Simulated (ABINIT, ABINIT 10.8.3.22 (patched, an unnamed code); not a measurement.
# BeSe (F-43m): changed settings of a GW run in ABINIT

Aim: change inputs of a GW run on BeSe (F-43m) and see what moves.

Calculated with ABINIT 10.8.3.22 (patched build); PBE and many-body steps on it, plane waves.

Report form: the programs' logs are mostly left out.

The database entry behind the starting cell differs from later determinations by our own check (about 1.3 % short), so it need not match the best structure at ambient conditions.

## (1) The structure

Symmetry: F-43m, No. 216, cubic system. Conventional cell: a = 5.070 Å, b = 5.070 Å, c = 5.070 Å, α = 90.00°, β = 90.00°, γ = 90.00°. Nearest to Be lie 4 Se at 2.20 Å. Nearest to Se lie 4 Be at 2.20 Å. Farther neighbours and most contacts between anions are not listed.

Structure file:

```cif
data_structure
_symmetry_space_group_name_H-M 'P 1'
_symmetry_Int_Tables_number 1
_cell_length_a 3.5850
_cell_length_b 3.5850
_cell_length_c 3.5850
_cell_angle_alpha 60.000
_cell_angle_beta 60.000
_cell_angle_gamma 60.000
_cell_volume 32.58
loop_
_atom_site_label
_atom_site_type_symbol
_atom_site_fract_x
_atom_site_fract_y
_atom_site_fract_z
_atom_site_occupancy
Be1 Be 0.00000 0.00000 0.00000 1
Se2 Se 0.25000 0.25000 0.25000 1
```

The cell and positions come from the Crystallography Open Database and are kept as given unless a step says otherwise.

## (2) Screening, 4×4×4 mesh, 40 bands, screening to 114.3 eV

This step: ABINIT 10.8.3.22 (patched build); RPA screening on PBE, plane waves, norm-conserving pseudopotentials.

The RPA dielectric matrix is built and inverted for each q.

The input, run.abi:

```
acell 3*1.0 Angstrom
rprim 
  -0.000000000000 2.535000000000 2.535000000000
  2.535000000000 0.000000000000 2.535000000000
  2.535000000000 2.535000000000 -0.000000000000
ntypat 2
znucl 4 34
natom 2
typat 1 2
xred 
  0.000000000000 0.000000000000 0.000000000000
  0.250000000000 0.250000000000 0.250000000000
pp_dirpath "pseudos"
pseudos "Be.upf, Se.upf"
ecut 39
ngkpt 4 4 4
nshiftk 1
shiftk 0 0 0
kptopt 1
chksymbreak 0
istwfk *1
occopt 1
irdwfk 1
optdriver 3
nband 40
ecuteps 4.2
inclvkb 2
awtr 1
symchi 1
indata_prefix "in"
outdata_prefix "out"
tmpdata_prefix "tmp"
```

Launch:

```bash
$ abinit run.abi > log
```

Run time: 15 s. Hardware: 1 MPI rank of Arm Neoverse V1, shared host; peak memory 0.16 GiB.

This step gave:

| Item | Value |
| --- | --- |
| ε∞ with local fields, on this mesh, along the program's q direction | 6.896 |
| the same without local fields | 7.875 |
| plasma frequency | 29.09 eV |
| plane waves in the screening matrix | 89 |

Local fields lower ε∞ by 12 %. On a Γ-centred mesh this coarse the value itself is usually too large, while a short band sum pulls it down.

## (3) Base

The self-energy is evaluated for the states that the input lists, and the levels follow from it, in one-shot runs by the linearised quasiparticle equation.

This step: G0W0 on PBE, plane waves, norm-conserving pseudopotentials.

run.abi, as its differences from that of step 2:

```diff
@@ -23,8 +23,17 @@
 irdwfk 1
-optdriver 3
+optdriver 4
 nband 40
+gwcalctyp 0
+ecutsigx 39
+symsigma 1
+nkptgw 2
+kptgw 
+  0.0000000000 0.0000000000 0.0000000000
+  0.5000000000 0.5000000000 0.0000000000
+bdgw 
+  8 14
+  9 12
 ecuteps 4.2
-inclvkb 2
-awtr 1
-symchi 1
+irdscr 1
+ppmodel 1
 indata_prefix "in"
```

Launch:

```bash
$ abinit run.abi > log
```

The job ended after 5.1 s (1 MPI rank; peak memory 0.18 GiB).

This step gave:

| Item | Value |
| --- | --- |
| G0W0 gap on the points computed | 4.212 eV |
| starting gap on the mesh | 2.536 eV |
| k of the valence top | 0, 0, 0 |
| k of the conduction bottom | 0.5, 0.5, 0 |
| Z at the valence top | 0.813 |
| Z at the conduction bottom | 0.829 |
| least direct G0W0 gap on the computed points | 6.422 eV |

The gap on the mesh goes from 2.54 eV to 4.21 eV, a correction of +1.68 eV.

## (4) Scissors in G

run.abi, as its differences from that of step 3:

```diff
@@ -38,2 +38,3 @@
 ppmodel 1
+mbpt_sciss 0.5 eV
 indata_prefix "in"
```

Launch:

```bash
$ abinit run.abi > log
```

Wall time 5.1 s (1 MPI rank); peak memory 0.18 GiB.

Numbers from this step:

```yaml
g0w0_gap_on_the_points_computed: 4.266 eV
starting_gap_on_the_mesh: 2.536 eV
k_of_the_valence_top: 0, 0, 0
k_of_the_conduction_bottom: 0.5, 0.5, 0
z_at_the_valence_top: 0.814
z_at_the_conduction_bottom: 0.83
least_direct_g0w0_gap_on_the_computed_points: 6.482 eV
```

## (5) Unknown plasmon-pole model

run.abi, as its differences from that of step 4:

```diff
@@ -37,4 +37,3 @@
 irdscr 1
-ppmodel 1
-mbpt_sciss 0.5 eV
+ppmodel 7
 indata_prefix "in"
```

Launch:

```bash
$ abinit run.abi > log
```

Wall time 1.8 s (1 MPI rank); peak memory 0.16 GiB.

The run stopped with an error after 1.8 s.

The program's words: Wrong ppm%model: 7

The fault put into this input: unknown plasmon-pole model.

## (6) Side by side

Times are wall times on 1 MPI rank of Arm Neoverse V1, shared host, good to a factor of about two. A run's time includes the screening step that it read.

| run | mesh | bands | screening cutoff (eV) | DFT gap (eV) | gap on the mesh (eV) | direct (eV) | ε∞ used | time |
| --- | --- | --- | --- | --- | --- | --- | --- | --- |
| base | 4×4×4 | 40 | 114.3 | 2.536 | 4.212 | 6.422 | 6.90 | 20 s |
| scissors in G | 4×4×4 | 40 | 114.3 | 2.536 | 4.266 | 6.482 | 6.90 | 20 s |

## (7) Summary of results

| Item | Value |
| --- | --- |
| base | 4.212 eV |
| scissors in G | 4.266 eV |
| known limits | not at the basis limit; exchange with frozen shells missing; no spin-orbit coupling; coarse k mesh |

In words: Scissors in G: +0.054 eV against base (keys changed: mbpt_sciss). Bands and cutoff are finite, so the gap is not at the basis limit. The miss can reach some tenths of an eV and take either sign; the mesh is an error of its own. In the G0W0 runs levels were corrected at 2 k points alone, so a gap called «on the mesh» is the least over those, and an edge elsewhere would be missed. The 4×4×4 mesh is coarse for this cell, which bears on the long-range parts of exchange and screening. The norm-conserving file of at least one element keeps a d shell over frozen s and p shells of the same row. Exchange with those shells is missing from the self-energy, an error of 0.3 to 0.9 eV in cases checked, whose sign depends on which edge lies on those atoms. The many-body steps are scalar-relativistic: spin-orbit coupling is not in them.

[Paths, hosts, dates, memory and timing lines, banners, echoed tables and standing remarks are left out of the program output.]

[Logs are printed without paths, hosts, clocks, repeated set-up lines and the standing remarks that a program may print on its own settings, such as how far it seeks lower states.]

[Runs of the session that timed out or met a known fault of the program may be left out.]

[Hosts, paths, dates, database ids (printed as entryN), source tags and the programs' standing remarks are cut or masked in the printed files.]

[G0W0 gaps are taken among the corrected bands and points alone; a level outside them can change the order at an edge.]

[Where the unnamed code stands beside ABINIT at settings called matched, ABINIT's density can come from a denser mesh and the files from another edition; pairs whose starting gaps differed by over 0.03 eV were left out, so agreement reads better than it is.]
